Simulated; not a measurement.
# GaN (P6_3mc): a band-gap study from PBE to G0W0 at the band limit, part 3 of 3

Aim: a best estimate of the quasiparticle gap of GaN (P6_3mc), with each correction and its cost laid out.

Density functionals, hybrids, G0W0, plane waves, PAW. Known limits of the many-body steps: not at the basis limit; no spin-orbit coupling; coarse k mesh.

So far. Step 12 (G0W0, 6×6×4 mesh, 290 empty bands, screening to 200 eV): Against the run with 6×6×4 mesh, 135 empty bands, screening to 120 eV, the gap moves by +0.016 eV. Step 13 (G0W0@PBE, 6×6×2 mesh, 135 empty bands, screening to 120 …): Against the run with 6×6×4 mesh, 135 empty bands, screening to 120 eV, the gap moves by −0.03 eV.

The database entry behind the starting cell differs from later determinations by our own check (about 0.3 % short, ideal inner coordinate), so it need not match the best structure at ambient conditions.

In doubt: masses and optical values from hybrid runs of this build are listed as unsure (step 14), which bears on the screening that GW takes from such a start.

## Step 14: G0W0@HSE06, 6×6×4 mesh, 135 empty bands, screening to 120 eV

One-shot GW remembers its start. Another functional's orbitals and levels show by how much.

This step: G0W0 on HSE06, plane waves, PAW.

The input, input.yaml:

```yaml
crystal:
  lattice:
    - [3.18, 0.0, 0.0]
    - [-1.59, 2.753960784, 0.0]
    - [0.0, 0.0, 5.166]
  atoms:
    - { symbol: Ga, position: [0.3333333333, 0.6666666667, 0.0] }
    - { symbol: Ga, position: [0.6666666667, 0.3333333333, 0.5] }
    - { symbol: "N", position: [0.3333333333, 0.6666666667, 0.375] }
    - { symbol: "N", position: [0.6666666667, 0.3333333333, 0.875] }
kpoints:
  mp_grid: { grid: [6, 6, 4] }
hamiltonian:
  xc: hse06
scf:
  occupations: { method: fixed }
gw:
  n_empty_bands: 135
  ecut_chi: 120
  qp_bands: [v2, c2]
  qp_kpoints: band_edges
  screening: { model: contour_deformation }
```

On the command line:

```sh
$ dft run input.yaml --threads 3 --pin off --max-ram 92160MiB --backend cuda --events-out ev --progress --plain --runs-dir out --devices 1 --max-vram 13GiB  # rebuilt from the run's record
```

Numbers of over 12 decimals in the logs are rounded to 6 here.

Log:

```text
GPUs: using 1 of 1 available (devices: 1).
[...]
GPU FFT provider: cuFFT
GPU libraries: cuBLAS 13.8.2, cuFFT 12.4.0, cuSOLVER 12.3.4
Crystal: 4 atoms, lattice volume = 45.242 Å³
Basis set: ecut = 420 eV, 881 PW (Γ)
Bands: 22, of which v1, the nominal top of the filled ones, is band 18 counted from 1 (17 counted from 0)
Symmetry: 12 space group operations
[...]
k-points: 21 of 144 (time reversal used)
[...]
1    19     13.4452   -11.3431    -3.6579   -15.5014  0.8277    13.9471    13.9456  root
     1    20     14.8673    -9.6792    -4.2298   -14.3674  0.8369    15.3272    15.3258  root
[...]
20    17      7.4071   -22.2388     3.0785   -19.0709  0.7990     7.3177     7.3178  root
    20    18      7.4071   -22.2388     3.0785   -19.0709  0.7990     7.3177     7.3178  root
    20    19     16.9825    -8.9665    -4.4617   -13.8289  0.8362    17.3844    17.3832  root
    20    20     16.9825    -8.9665    -4.4617   -13.8289  0.8362    17.3844    17.3832  root
[key lines of the parts left out:]
Free energy (F): -8336.816661 eV
Fermi energy:    9.018885 eV
```

Run time: 35 s. Hardware: 1 × NVIDIA H100 80GB HBM3 (shared by 6 runs) with 3 threads of AMD EPYC 7R13 (Zen 3), shared host; peak memory 1.6 GiB.

This step gave:

* bands summed: 153
* RPA ε∞ on this mesh (eigenvalues): 4.515, 4.515, 4.526
* plane waves in the screening matrix: 135
* G0W0 gap on the mesh: 3.695 eV
* k of the valence top: 0, 0, 0
* k of the conduction bottom: 0, 0, 0
* starting gap on the mesh: 3.233 eV
* least direct G0W0 gap on the computed points: 3.695 eV

Against the run with 6×6×4 mesh, 135 empty bands, screening to 120 eV on PBE, the gap moves by +0.59 eV, while the start moved by +1.27 eV.

## Step 15: G0W0@PBE, 6×6×4 mesh, 135 empty bands, screening to 120 eV, plasmon pole

A plasmon pole stands in for the full frequency dependence of the screening; this run shows what that costs in accuracy.

This step: G0W0 on PBE, plane waves, PAW.

Changes to input.yaml since step 14:

```diff
@@ -13,3 +13,3 @@
 hamiltonian:
-  xc: hse06
+  xc: pbe
 scf:
@@ -21,2 +21,2 @@
   qp_kpoints: band_edges
-  screening: { model: contour_deformation }
+  screening: { model: godby_needs }
```

Log:

```text
GPUs: using 1 of 1 available (devices: 1).
[...]
GPU FFT provider: cuFFT
GPU libraries: cuBLAS 13.8.2, cuFFT 12.4.0, cuSOLVER 12.3.4
Crystal: 4 atoms, lattice volume = 45.242 Å³
Basis set: ecut = 420 eV, 881 PW (Γ)
Bands: 22, of which v1, the nominal top of the filled ones, is band 18 counted from 1 (17 counted from 0)
Symmetry: 12 space group operations
[...]
k-points: 21 of 144 (time reversal used)
[...]
1    20     14.2610   -10.1614    -4.4080   -15.3280  0.8293    15.0220    15.0196  root
[...]
20    17      8.3471   -22.3645     3.4008   -18.3045  0.7953     7.6856     7.6877  root
    20    18      8.3471   -22.3645     3.4008   -18.3045  0.7953     7.6856     7.6877  root
    20    19     16.3479    -9.5409    -4.7178   -14.9898  0.8321    17.0814    17.0790  root
    20    20     16.3479    -9.5409    -4.7178   -14.9898  0.8321    17.0814    17.0790  root
[key lines of the parts left out:]
SCF converged after 6 iterations
Free energy (F): -8335.791703 eV
Fermi energy:    9.854318 eV
```

Run time: 21 s. Hardware: 1 × NVIDIA H100 80GB HBM3 (shared by 6 runs) with 3 threads; peak memory 1.3 GiB; 34 s of CPU time.

Numbers from this step:

```
bands summed                                 : 153
plasmon-pole fit frequency                   : 33.12 eV
RPA ε∞ on this mesh (eigenvalues)            : 5.894, 5.940, 5.940
plane waves in the screening matrix          : 135
G0W0 gap on the mesh                         : 3.099 eV
k of the valence top                         : 0, 0, 0
k of the conduction bottom                   : 0, 0, 0
starting gap on the mesh                     : 1.963 eV
least direct G0W0 gap on the computed points : 3.099 eV
```

Against the run with 6×6×4 mesh, 135 empty bands, screening to 120 eV, the gap moves by −0.005 eV.

## Step 16: G0W0@PBE, 6×6×4 mesh, 135 empty bands, screening to 120 eV, hard PAW files

Other atomic data (hard PAW) test the pseudisation: the cutoff goes from 420 to 1020 eV and the valence electrons from 36 to 52, which opens shells that were frozen.

Changes to input.yaml since step 15:

```diff
@@ -14,2 +14,3 @@
   xc: pbe
+  pseudopotentials: { kind: paw, source: dft }
 scf:
@@ -21,2 +22,2 @@
   qp_kpoints: band_edges
-  screening: { model: godby_needs }
+  screening: { model: contour_deformation }
```

Log:

```text
GPUs: using 1 of 1 available (devices: 1).
[...]
GPU FFT provider: cuFFT
GPU libraries: cuBLAS 13.8.2, cuFFT 12.4.0, cuSOLVER 12.3.4
Crystal: 4 atoms, lattice volume = 45.242 Å³
Basis set: ecut = 1020 eV, 3357 PW (Γ)
Bands: 32, of which v1, the nominal top of the filled ones, is band 26 counted from 1 (25 counted from 0)
Symmetry: 12 space group operations
[...]
k-points: 21 of 144 (time reversal used)
[...]
1    28     15.6871   -10.1496    -4.4282   -15.3194  0.8096    16.4355    16.4286  root
[...]
20    25      9.7640   -22.3742     3.4030   -18.3160  0.7678     9.1024     9.1088  root
    20    26      9.7640   -22.3742     3.4030   -18.3160  0.7678     9.1024     9.1088  root
    20    27     17.7693    -9.5336    -4.7367   -14.9822  0.8074    18.4885    18.4812  root
    20    28     17.7693    -9.5336    -4.7367   -14.9822  0.8074    18.4885    18.4812  root
[key lines of the parts left out:]
SCF converged after 8 iterations
Free energy (F): -17597.762731 eV
Fermi energy:    11.269458 eV
```

Wall time 20 s (1 × NVIDIA H100 80GB HBM3 (shared by 6 runs) with 3 threads); peak memory 1.4 GiB.

This step gave:

```yaml
bands_summed: 161
rpa_eps_infinity_on_this_mesh_eigenvalues: 5.875, 5.921, 5.921
plane_waves_in_the_screening_matrix: 135
g0w0_gap_on_the_mesh: 3.115 eV
k_of_the_valence_top: 0, 0, 0
k_of_the_conduction_bottom: 0, 0, 0
starting_gap_on_the_mesh: 1.981 eV
least_direct_g0w0_gap_on_the_computed_points: 3.115 eV
```

Against the run with 6×6×4 mesh, 135 empty bands, screening to 120 eV, the gap moves by +0.011 eV.

## Step 17: G0W0@LDA, 6×6×4 mesh, 135 empty bands, screening to 120 eV

This step: G0W0 on LDA, plane waves, PAW.

Changes to input.yaml since step 16:

```diff
@@ -13,4 +13,3 @@
 hamiltonian:
-  xc: pbe
-  pseudopotentials: { kind: paw, source: dft }
+  xc: lda
 scf:
```

Log:

```text
GPUs: using 1 of 1 available (devices: 1).
[...]
GPU FFT provider: cuFFT
GPU libraries: cuBLAS 13.8.2, cuFFT 12.4.0, cuSOLVER 12.3.4
Crystal: 4 atoms, lattice volume = 45.242 Å³
Basis set: ecut = 420 eV, 881 PW (Γ)
Bands: 22, of which v1, the nominal top of the filled ones, is band 18 counted from 1 (17 counted from 0)
Symmetry: 12 space group operations
[...]
k-points: 21 of 144 (time reversal used)
[...]
1    20     13.7914   -10.2738    -4.5178   -15.8183  0.8083    14.8327    14.8180  root
[...]
20    17      7.9587   -22.3084     3.3193   -18.5237  0.7667     7.4902     7.4933  root
    20    18      7.9587   -22.3084     3.3193   -18.5237  0.7667     7.4902     7.4933  root
    20    19     15.8591    -9.6634    -4.8468   -15.5364  0.8062    16.9024    16.8854  root
    20    20     15.8591    -9.6634    -4.8468   -15.5364  0.8062    16.9024    16.8854  root
[key lines of the parts left out:]
SCF converged after 6 iterations
Free energy (F): -8164.168012 eV
Fermi energy:    9.484251 eV
```

The job ended after 13 s (1 × NVIDIA H100 80GB HBM3 (shared by 6 runs) with 3 threads; peak memory 1.1 GiB; 21 s of CPU time).

This step gave:

```yaml
bands_summed: 153
rpa_eps_infinity_on_this_mesh_eigenvalues: 5.974, 6.045, 6.045
plane_waves_in_the_screening_matrix: 135
g0w0_gap_on_the_mesh: 3.142 eV
k_of_the_valence_top: 0, 0, 0
k_of_the_conduction_bottom: 0, 0, 0
starting_gap_on_the_mesh: 1.971 eV
least_direct_g0w0_gap_on_the_computed_points: 3.142 eV
```

Against the run with 6×6×4 mesh, 135 empty bands, screening to 120 eV on HSE06, the gap moves by −0.55 eV, while the start moved by −1.26 eV.

## Step 18: The ladder

Times are wall times on 1 × NVIDIA H100 80GB HBM3 (shared by 6 runs) with 3 threads of AMD EPYC 7R13 (Zen 3), shared host, good to a factor of about two. G0W0 rows are gaps on the mesh, lowered by the amount that the mesh misses the start's edges, a rough step that assumes the same correction there.

```tsv
level	gap (eV)	least direct gap (eV)	time
PBE	1.96	1.96	6.8 s
LDA	1.97	1.97	3.7 s
PBE+SOC	1.96	1.96	10 s
r2SCAN	2.38	2.38	6 s
HSE06	3.23	3.23	23 s
PBE0	3.93	3.93	15 s
DDH-PBE0	3.30	3.30	43 s
G0W0@PBE (47 empty bands)	2.97	-	17 s
G0W0@PBE (135 empty bands)	3.10	-	15 s
G0W0@PBE (290 empty bands)	3.12	-	43 s
G0W0@PBE (135 empty bands, 6×6×2)	3.07	-	9.8 s
G0W0@HSE06 (135 empty bands)	3.70	-	35 s
G0W0@PBE (135 empty bands, plasmon pole)	3.10	-	21 s
G0W0@PBE (135 empty bands, hard PAW)	3.11	-	20 s
G0W0@LDA (135 empty bands)	3.14	-	13 s
```

## Step 19: Adding up the best estimate

```tsv
term	eV	running total (eV)
G0W0 on the mesh, top rung	3.119	3.119
to the limit, by a line in one over the bands through the two top rungs	+0.015	3.135
spin-orbit change, from PBE	−0.003	3.132
```

Changes that are not added in, each against a run with equal bands and cutoff:

```tsv
change	eV
the coarser 6×6×2 mesh (change of the correction alone)	−0.03
start HSE06	+0.59
plasmon pole in place of full frequency	−0.005
hard PAW files	+0.01
start LDA	+0.04
```

## Step 20: Results

```json
{
 "PBE gap": "1.96 eV, direct",
 "HSE06": "3.23 eV",
 "PBE0": "3.93 eV",
 "DDH-PBE0": "3.30 eV",
 "G0W0, top rung on the mesh": "3.12 eV",
 "best estimate, G0W0@PBE with spin-orbit change": "3.13 eV",
 "GW settings of the top rung": "6×6×4 mesh, 290 empty bands, screening to 200 eV",
 "known limits": "one-shot GW, static lattice"
}
```

In words: The best estimate for G0W0@PBE is 3.13 eV, direct on the mesh, against 1.96 eV at the start (both with spin-orbit coupling). The pair of rungs below gives a limit +0.07 eV away. Of the changes left open the largest, +0.59 eV, comes from starting at HSE06. Among the functionals HSE06 comes nearest: +0.10 eV from the estimate. That ranking leans on the start chosen for G0W0. The RPA ε∞ on the GW mesh averages 5.9 against 5.8 from perturbation theory, which takes a denser mesh of its own and holds the xc response as well. All runs took 5.6 min, 51 % of it in G0W0.

[Paths, hosts, dates, memory and timing lines, banners, echoed tables and standing remarks are left out of the program output.]

[Logs are printed without paths, hosts, clocks, repeated set-up lines and the standing remarks that a program may print on its own settings, such as how far it seeks lower states.]

[Runs of the session that timed out or met a known fault of the program may be left out.]

[Cells called generated may have been cut or substituted from an entry of the Crystallography Open Database or the Materials Project.]

[Hosts, paths, dates, database ids (printed as entryN), source tags and the programs' standing remarks are cut or masked in the printed files.]
